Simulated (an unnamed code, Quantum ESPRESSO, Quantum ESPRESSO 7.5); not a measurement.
# The work function of Mg(0001), 6 layers, level by level

Wanted: work functions and the surface dipole of Mg(0001), 6 layers at several levels, with their cost.

Method: plane-wave DFT, PBE, GBRV ultrasoft pseudopotentials (geometry and cross-check by the unnamed code with PAW datasets; geometry under PBE), in Quantum ESPRESSO 7.5.

**What experiment says.**

“Anisotropic work function of elemental crystals” (2019, arxiv:1902.07811) quotes from earlier work for Mg (polycrystalline sample, no single face): work function, loosely compared (polycrystalline sample, no single face) 3.66 eV.

**1. Set-up**

The cell holds 6 atoms: 6 Mg. Cell: a = 3.210 Å, b = 3.210 Å, c = 29.033 Å, α = 90.0°, β = 90.0°, γ = 60.0°. It derives from Mg. Vacuum lies along c.

**2. Geometry from the unnamed code**

A relaxation in the unnamed code fixes the structure of this slab for the runs on it.

input.yaml

```yaml
crystal:
  lattice:
    - [3.21, 0.0, 0.0]
    - [1.605, 2.7799415461, 0.0]
    - [0.0, 0.0, 29.0326]
  atoms:
    - { symbol: Mg, position: [0.6666666667, 0.6666666667, 0.2755523102] }
    - { symbol: Mg, position: [0.0, 0.0, 0.3653313861] }
    - { symbol: Mg, position: [0.6666666667, 0.6666666667, 0.455110462] }
    - { symbol: Mg, position: [0.0, 0.0, 0.544889538] }
    - { symbol: Mg, position: [0.6666666667, 0.6666666667, 0.6346686139] }
    - { symbol: Mg, position: [0.0, 0.0, 0.7244476898] }
kpoints:
  mp_grid: { grid: [12, 12, 1] }
hamiltonian:
  xc: pbe
scf:
  occupations: { method: fermi_dirac, width: 0.1 }
  convergence: { dr2_threshold: 1.0e-08 }
efield:
  axis: 3
  dipole_correction: true
  ramp_position: 0.97
  ramp_width: 0.04
relax:
  f_tol: 0.01
  constraints: [{ sites: [2, 3] }]
output:
  write_potential: true
  write_density: true
  volumetric_format: npy
```

Run with:

```sh
dft run input.yaml --threads 4 --pin off --max-ram 8192MiB --backend cpu --events-out ev --progress --plain --runs-dir out
```

Numbers of over 12 decimals in the logs are rounded to 6 here.

Log:

```text
Engine: dft, x86_64-unknown-linux-gnu
Pseudopotentials: kind: paw
Pseudopotential: Mg, paw, valence charge 10, recommended cutoff 420 eV (normal), Mg.paw
Functional definition: PBE
  parameter kappa = 0.804
  parameter beta = 0.066725
  exchange = pbe_x(kappa = kappa, mu = beta*pi^2/3)
  correlation = pbe_c(beta = beta)
Crystal: 6 atoms, lattice volume = 259.076 Å³
Basis set: ecut = 420 eV, 5125 PW (Γ), exchange–correlation on 48×48×400 points (8 copies of the dense FFT grid, shifted against one another)
Bands: 36, of which v1, the nominal top of the filled ones, is band 30 counted from 1 (29 counted from 0)
Symmetry: 6 space group operations
k-points: 19 of 144 (time reversal used)
Non-local potential: Mg, projectors of the file, l = 0: 3, l = 1: 2, l = 2: 1
PAW form: soft (Blöchl's): semilocal exchange-correlation on the pseudo side does not see the compensation charge
PAW one-centre angular grid: Mg, 110 points (default); XC on 64 Gauss nodes
Initial density: superposition of atomic densities (neutral atoms: chi_scale 0, normalization atom), corrected by the library's trained network
Initial wavefunctions: pseudopotential atomic-orbital guess
Functional: x = pbe(κ = 0.804, μ = 0.219515), c = pbe(β = 0.066725)
SCF iter   1: F=—  HF=-11542.227283 eV  |F-HF|=—  |Δ(HF+E_count)|=         —  Δρ=6.51e-4  dr2=5.69e-3  ethr=1.77e-3  p=-0.001 e·Å  D=-5.97e-4 V/Å  ΔV_dip=0.02 eV  dr2_dipole=5.27e-4  V_vac-E_F(+/−)=3.76/3.75 eV  ⟨swp⟩=11.4  Hψ=3517  notcnv=0
efield: sawtooth ramp at fractional position 0.9700 (set: `efield.ramp_position`, or a place that a band, a saddle search or an elastic batch's reference lends), width 0.0400; the density the first Hamiltonian is built on has a dipole p = -0.001 e·Å; the dipole correction subtracts the counter field D = -5.97e-4 V/Å, which shifts the + side's vacuum level by +0.02 eV against the − side's; the planar-averaged density in the ramp window peaks in size at 4.1e-5 e/Å³
preconditioner: auto → LDOS  [metal: Δε(μ)=0.026 eV  Ē_g=4.706 eV  σ=0.100 eV  W_gap=0.06  n_scr=18 (ndim 8)  ℏωp=8.0 eV  f_vac=0.415  D(μ)=3.33/eV (n_scr^D=14)  β→1.0]
SCF iter   2: F=—  HF=-11542.230310 eV  |F-HF|=—  |Δ(HF+E_count)|=   3.03e-3  Δρ=4.19e-4  dr2=7.60e-3  ethr=9.49e-6  p=0.000 e·Å  D=2.78e-5 V/Å  ΔV_dip=-0.00 eV  dr2_dipole=7.66e-6  V_vac-E_F(+/−)=3.74/3.74 eV  ⟨swp⟩=2.4  Hψ=995  notcnv=0
SCF iter   3: F=—  HF=-11542.229962 eV  |F-HF|=—  |Δ(HF+E_count)|=   3.48e-4  Δρ=1.57e-4  dr2=6.64e-4  ethr=9.49e-6  p=0.000 e·Å  D=4.97e-6 V/Å  ΔV_dip=-0.00 eV  dr2_dipole=8.30e-7  V_vac-E_F(+/−)=3.73/3.73 eV  ⟨swp⟩=1.3  Hψ=689  notcnv=0
SCF iter   4: F=—  HF=-11542.229939 eV  |F-HF|=—  |Δ(HF+E_count)|=   2.37e-5  Δρ=4.03e-5  dr2=6.16e-5  ethr=1.11e-6  p=0.000 e·Å  D=3.33e-6 V/Å  ΔV_dip=-0.00 eV  dr2_dipole=1.23e-7  V_vac-E_F(+/−)=3.71/3.71 eV  ⟨swp⟩=1.3  Hψ=691  notcnv=0
SCF iter   5: F=—  HF=-11542.230010 eV  |F-HF|=—  |Δ(HF+E_count)|=   7.14e-5  Δρ=8.82e-6  dr2=9.23e-7  ethr=1.03e-7  p=0.000 e·Å  D=1.56e-6 V/Å  ΔV_dip=-0.00 eV  dr2_dipole=2.47e-9  V_vac-E_F(+/−)=3.71/3.71 eV  ⟨swp⟩=1.7  Hψ=707  notcnv=0
SCF iter   6: F=—  HF=-11542.229946 eV  |F-HF|=—  |Δ(HF+E_count)|=   6.39e-5  Δρ=3.02e-6  dr2=2.42e-7  ethr=1.54e-9  p=0.000 e·Å  D=1.03e-6 V/Å  ΔV_dip=-0.00 eV  dr2_dipole=1.40e-10  V_vac-E_F(+/−)=3.71/3.71 eV  ⟨swp⟩=2.5  Hψ=1057  notcnv=0
SCF iter   7: F=-11542.229946 eV  HF=-11542.229946 eV  |F-HF|=5.98e-9  |Δ(HF+E_count)|=   8.40e-9  Δρ=5.93e-7  dr2=7.79e-9  ethr=1.67e-11  p=0.000 e·Å  D=1.15e-6 V/Å  ΔV_dip=-0.00 eV  dr2_dipole=6.66e-12  V_vac-E_F(+/−)=3.71/3.71 eV  ⟨swp⟩=8.1  Hψ=4168  notcnv=0
SCF 1 converged in 7 iterations: F = -11542.229946 eV  dr2 = 7.79e-9
  greatest PAW one-centre occupation: 1.000 electrons in one spin orbital (limit 2), on the Mg atom at site 4 (counted from 0), in its partial waves of l = 0
relax step   1: F+E_penalty+E_count = -11542.22994602 eV  Δ(F+E_penalty+E_count) = +0.000e0 eV  max|allowed force component| = 5.646e-2 eV/Å  Δτ_max = 0.0000 Å  (7 SCF iters, accepted)
Initial density: handed on by an earlier stage of this run
Initial wavefunctions: those handed on with the density
iter 1 solved again at ethr=6.41e-6 eV; its pass at ethr=3.10e-3 eV (dr2=3.85e-3 eV) is discarded
SCF iter   1: F=—  HF=-11542.231419 eV  |F-HF|=—  |Δ(HF+E_count)|=         —  Δρ=2.87e-4  dr2=3.42e-3  ethr=6.41e-6  p=0.000 e·Å  D=1.17e-6 V/Å  ΔV_dip=-0.00 eV  dr2_dipole=1.16e-11  V_vac-E_F(+/−)=3.72/3.72 eV  ⟨swp⟩=2.8  Hψ=2219  notcnv=0
efield: sawtooth ramp at fractional position 0.9700 (set: `efield.ramp_position`, or a place that a band, a saddle search or an elastic batch's reference lends), width 0.0400; the density the first Hamiltonian is built on has a dipole p = 0.000 e·Å; the dipole correction subtracts the counter field D = 1.17e-6 V/Å, which shifts the + side's vacuum level by -0.00 eV against the − side's; the planar-averaged density in the ramp window peaks in size at 1.3e-6 e/Å³
preconditioner: auto → LDOS  [metal: Δε(μ)=0.039 eV  Ē_g=4.698 eV  σ=0.100 eV  W_gap=0.10  n_scr=18 (ndim 8)  ℏωp=8.0 eV  f_vac=0.415  D(μ)=3.29/eV (n_scr^D=14)  β→1.0]
SCF iter   2: F=—  HF=-11542.231231 eV  |F-HF|=—  |Δ(HF+E_count)|=   1.88e-4  Δρ=1.00e-4  dr2=1.83e-4  ethr=5.70e-6  p=0.000 e·Å  D=1.21e-6 V/Å  ΔV_dip=-0.00 eV  dr2_dipole=4.30e-11  V_vac-E_F(+/−)=3.71/3.71 eV  ⟨swp⟩=1.4  Hψ=702  notcnv=0
SCF iter   3: F=—  HF=-11542.231233 eV  |F-HF|=—  |Δ(HF+E_count)|=   1.39e-6  Δρ=3.69e-5  dr2=1.33e-5  ethr=3.05e-7  p=0.000 e·Å  D=1.09e-6 V/Å  ΔV_dip=-0.00 eV  dr2_dipole=1.48e-12  V_vac-E_F(+/−)=3.71/3.71 eV  ⟨swp⟩=2.0  Hψ=804  notcnv=0
SCF iter   4: F=—  HF=-11542.231284 eV  |F-HF|=—  |Δ(HF+E_count)|=   5.13e-5  Δρ=5.26e-6  dr2=1.84e-7  ethr=2.21e-8  p=0.000 e·Å  D=1.08e-6 V/Å  ΔV_dip=-0.00 eV  dr2_dipole=5.22e-13  V_vac-E_F(+/−)=3.71/3.71 eV  ⟨swp⟩=2.1  Hψ=800  notcnv=0
SCF iter   5: F=—  HF=-11542.231221 eV  |F-HF|=—  |Δ(HF+E_count)|=   6.31e-5  Δρ=1.10e-6  dr2=1.34e-8  ethr=1.67e-11  p=0.000 e·Å  D=1.08e-6 V/Å  ΔV_dip=-0.00 eV  dr2_dipole=9.63e-16  V_vac-E_F(+/−)=3.71/3.71 eV  ⟨swp⟩=9.9  Hψ=4045  notcnv=0
SCF iter   6: F=-11542.231221 eV  HF=-11542.231221 eV  |F-HF|=2.71e-10  |Δ(HF+E_count)|=   1.72e-9  Δρ=3.00e-7  dr2=4.34e-10  ethr=1.67e-11  p=0.000 e·Å  D=1.07e-6 V/Å  ΔV_dip=-0.00 eV  dr2_dipole=7.44e-15  V_vac-E_F(+/−)=3.71/3.71 eV  ⟨swp⟩=7.8  Hψ=3397  notcnv=0
SCF 2 converged in 6 iterations: F = -11542.231221 eV  dr2 = 4.34e-10
  greatest PAW one-centre occupation: 1.000 electrons in one spin orbital (limit 2), on the Mg atom at site 1 (counted from 0), in its partial waves of l = 0
relax step   2: F+E_penalty+E_count = -11542.23122074 eV  Δ(F+E_penalty+E_count) = -1.275e-3 eV  max|allowed force component| = 8.278e-3 eV/Å  Δτ_max = 0.0244 Å  (6 SCF iters, accepted)
NSCF: frozen V_eff on 19 k-points
the band table was solved once a step of the walk had ended and its energy, with any forces and stress, was formed, with the checks that follow a solve (3222 applications of the Hamiltonian). They found nothing against the state; the energy, forces and stress were not computed again (output.eigenvalues in the input reference)
WARN: The output density's exchange-correlation potential varies sharply where the density is thin. Do not read a vacuum level from v_tot or v_xc, or from such a field of the output density. On a cell that repeats whose density bears no net charge and no dipole along the vacuum's axis use v_es (v_loc + v_h of the components); under efield.dipole_correction with no amplitude use v_es + v_field, which holds any externa [...]
SCF converged after 6 iterations
Free energy (F): -11542.231221 eV
Harris-Foulkes:  -11542.231221 eV  (|F-HF|=2.71e-10)
Internal energy: -11542.127735 eV  (E = F + TS)
E sigma→0 (E₀):  -11542.179478 eV
Entropy (-TS):   -0.103486 eV (-17.248 meV/atom)
Fermi energy:    1.311924 eV
Dipole field:    D = 0.000001 V/Å  (p = 0.000001 e·Å, saw-weighted, corrected)
Work function:   Φ+ = 3.7143 eV   Φ− = 3.7143 eV
Levels:          The Fermi level and band energies are counted from a zero that moves with the ramp; work functions are not
--- Per-component energies (eV) ---
  E_band       = -2405.413583
  E_kinetic    = 447.159776
  E_local      = -48560.103315  (includes V_loc(G=0)·N_el)
  E_nonlocal   = 574.383691
  E_hartree    = 22760.933873
  E_xc         = -168.904338
  E_vxc        = -217.810841  (∫ρ·V_xc dr)
  E_paw        = -1755.727579  (= ΣΔE_a)
  E_vpaw       = -170.912525  (= ΣTr[D̂ρ^β])
  E_aug_tail   = -0.000022  (compensation charges beyond the density's cutoff)
  E_efield     = 0.000000  (sawtooth field / dipole correction)
  E_vefield    = -0.000017  (∫n·V_field dr)
  E_ewald      = 15160.130181
  E_smearing   = -0.103486  (= −TS)
  E_closure    = -0.000000  (closes the sum)
  Σ components = -11542.231221   (vs F -11542.231221, Δ=0.00e0)
--- Forces (eV/Å), atoms counted from 1 ---
  atom   1  Mg    -0.00000000    -0.00000000    -0.00560673
  atom   2  Mg     0.00000000     0.00000000     0.00827758
  atom   3  Mg    -0.00000000    -0.00000000     0.04644524
  atom   4  Mg     0.00000000     0.00000000    -0.04644551
  atom   5  Mg    -0.00000000    -0.00000000    -0.00827746
  atom   6  Mg     0.00000000     0.00000000     0.00560689
  max |Σ_I F_I| component: 5.95e-9 eV/Å
--- Band table (eV; the first three rows and the last of 19) ---
  k-point 0: bands = [... 26 lower, -4.3665, -3.5077, -2.3894, -1.0451, 0.1583, 1.8470, 3.3003, 4.4090, ... 2 higher]
  k-point 1: bands = [... 26 lower, -4.2320, -3.3742, -2.2570, -0.9132, 0.2838, 1.9739, 3.4267, 4.5377, ... 2 higher]
  k-point 2: bands = [... 26 lower, -3.8297, -2.9749, -1.8612, -0.5195, 0.6606, 2.3504, 3.7995, 4.9186, ... 2 higher]
  k-point 18: bands = [... 26 lower, 0.8592, 1.1884, 1.1884, 1.2089, 1.7189, 1.7189, 1.8005, 2.5825, ... 2 higher]
--- Relaxed structure (2 steps of the walk, 2 accepted, 0 SCFs on fresh bases) ---
  F+E_penalty+E_count = -11542.23122074 eV   max|allowed force component| = 8.278e-3 eV/Å
  atoms:
    - { symbol: Mg, position: [0.666667, 0.666667, 0.275960] }
    - { symbol: Mg, position: [0, 0, 0.366172] }
    - { symbol: Mg, position: [0.666667, 0.666667, 0.455110462] }
    - { symbol: Mg, position: [0.0, 0.0, 0.544890] }
    - { symbol: Mg, position: [0.666667, 0.666667, 0.633828] }
    - { symbol: Mg, position: [0, 0, 0.724040] }
```

Elapsed: 5 s, on 4 threads of AMD EPYC 9R14 (Zen 4), shared host; peak memory 0.64 GiB; 15 s of CPU time.

Relaxation path:

```csv
step,energy less that of the first step (eV),largest force component (eV/Å)
1,0.0000,0.0565
2,-0.0013,0.0083
```

The atoms that moved most (Å):

```csv
atom,dx,dy,dz,length
Mg5,0.000,0.000,-0.024,0.024
Mg2,0.000,0.000,0.024,0.024
Mg6,0.000,0.000,-0.012,0.012
Mg1,0.000,0.000,0.012,0.012
```

 Held were the atoms numbered 3 and 4; the forces quoted are those on the free ones.

This step gave:

* free energy: -11542.2312 eV
* energy at zero smearing: -11542.1795 eV
* smearing term TS: 0.1035 eV
* Fermi energy: 1.312 eV
* symmetry operations: 6
* work function of the upper face: 3.714 eV
* work function of the lower face: 3.714 eV
* dipole along the normal: 1.39e-6 e·Å

[end of part 1 of 5]

[Logs are printed without paths, hosts, clocks, repeated set-up lines and the standing remarks that a program may print on its own settings, such as how far it seeks lower states.]

[Hosts, paths, dates, database ids (printed as entryN), source tags and the programs' standing remarks are cut or masked in the printed files.]

[Maps of the electrostatic potential energy from the unnamed code leave out the sawtooth potential of an applied field or a dipole correction, so their vacuum need not be flat; planar profiles and work functions include it.]
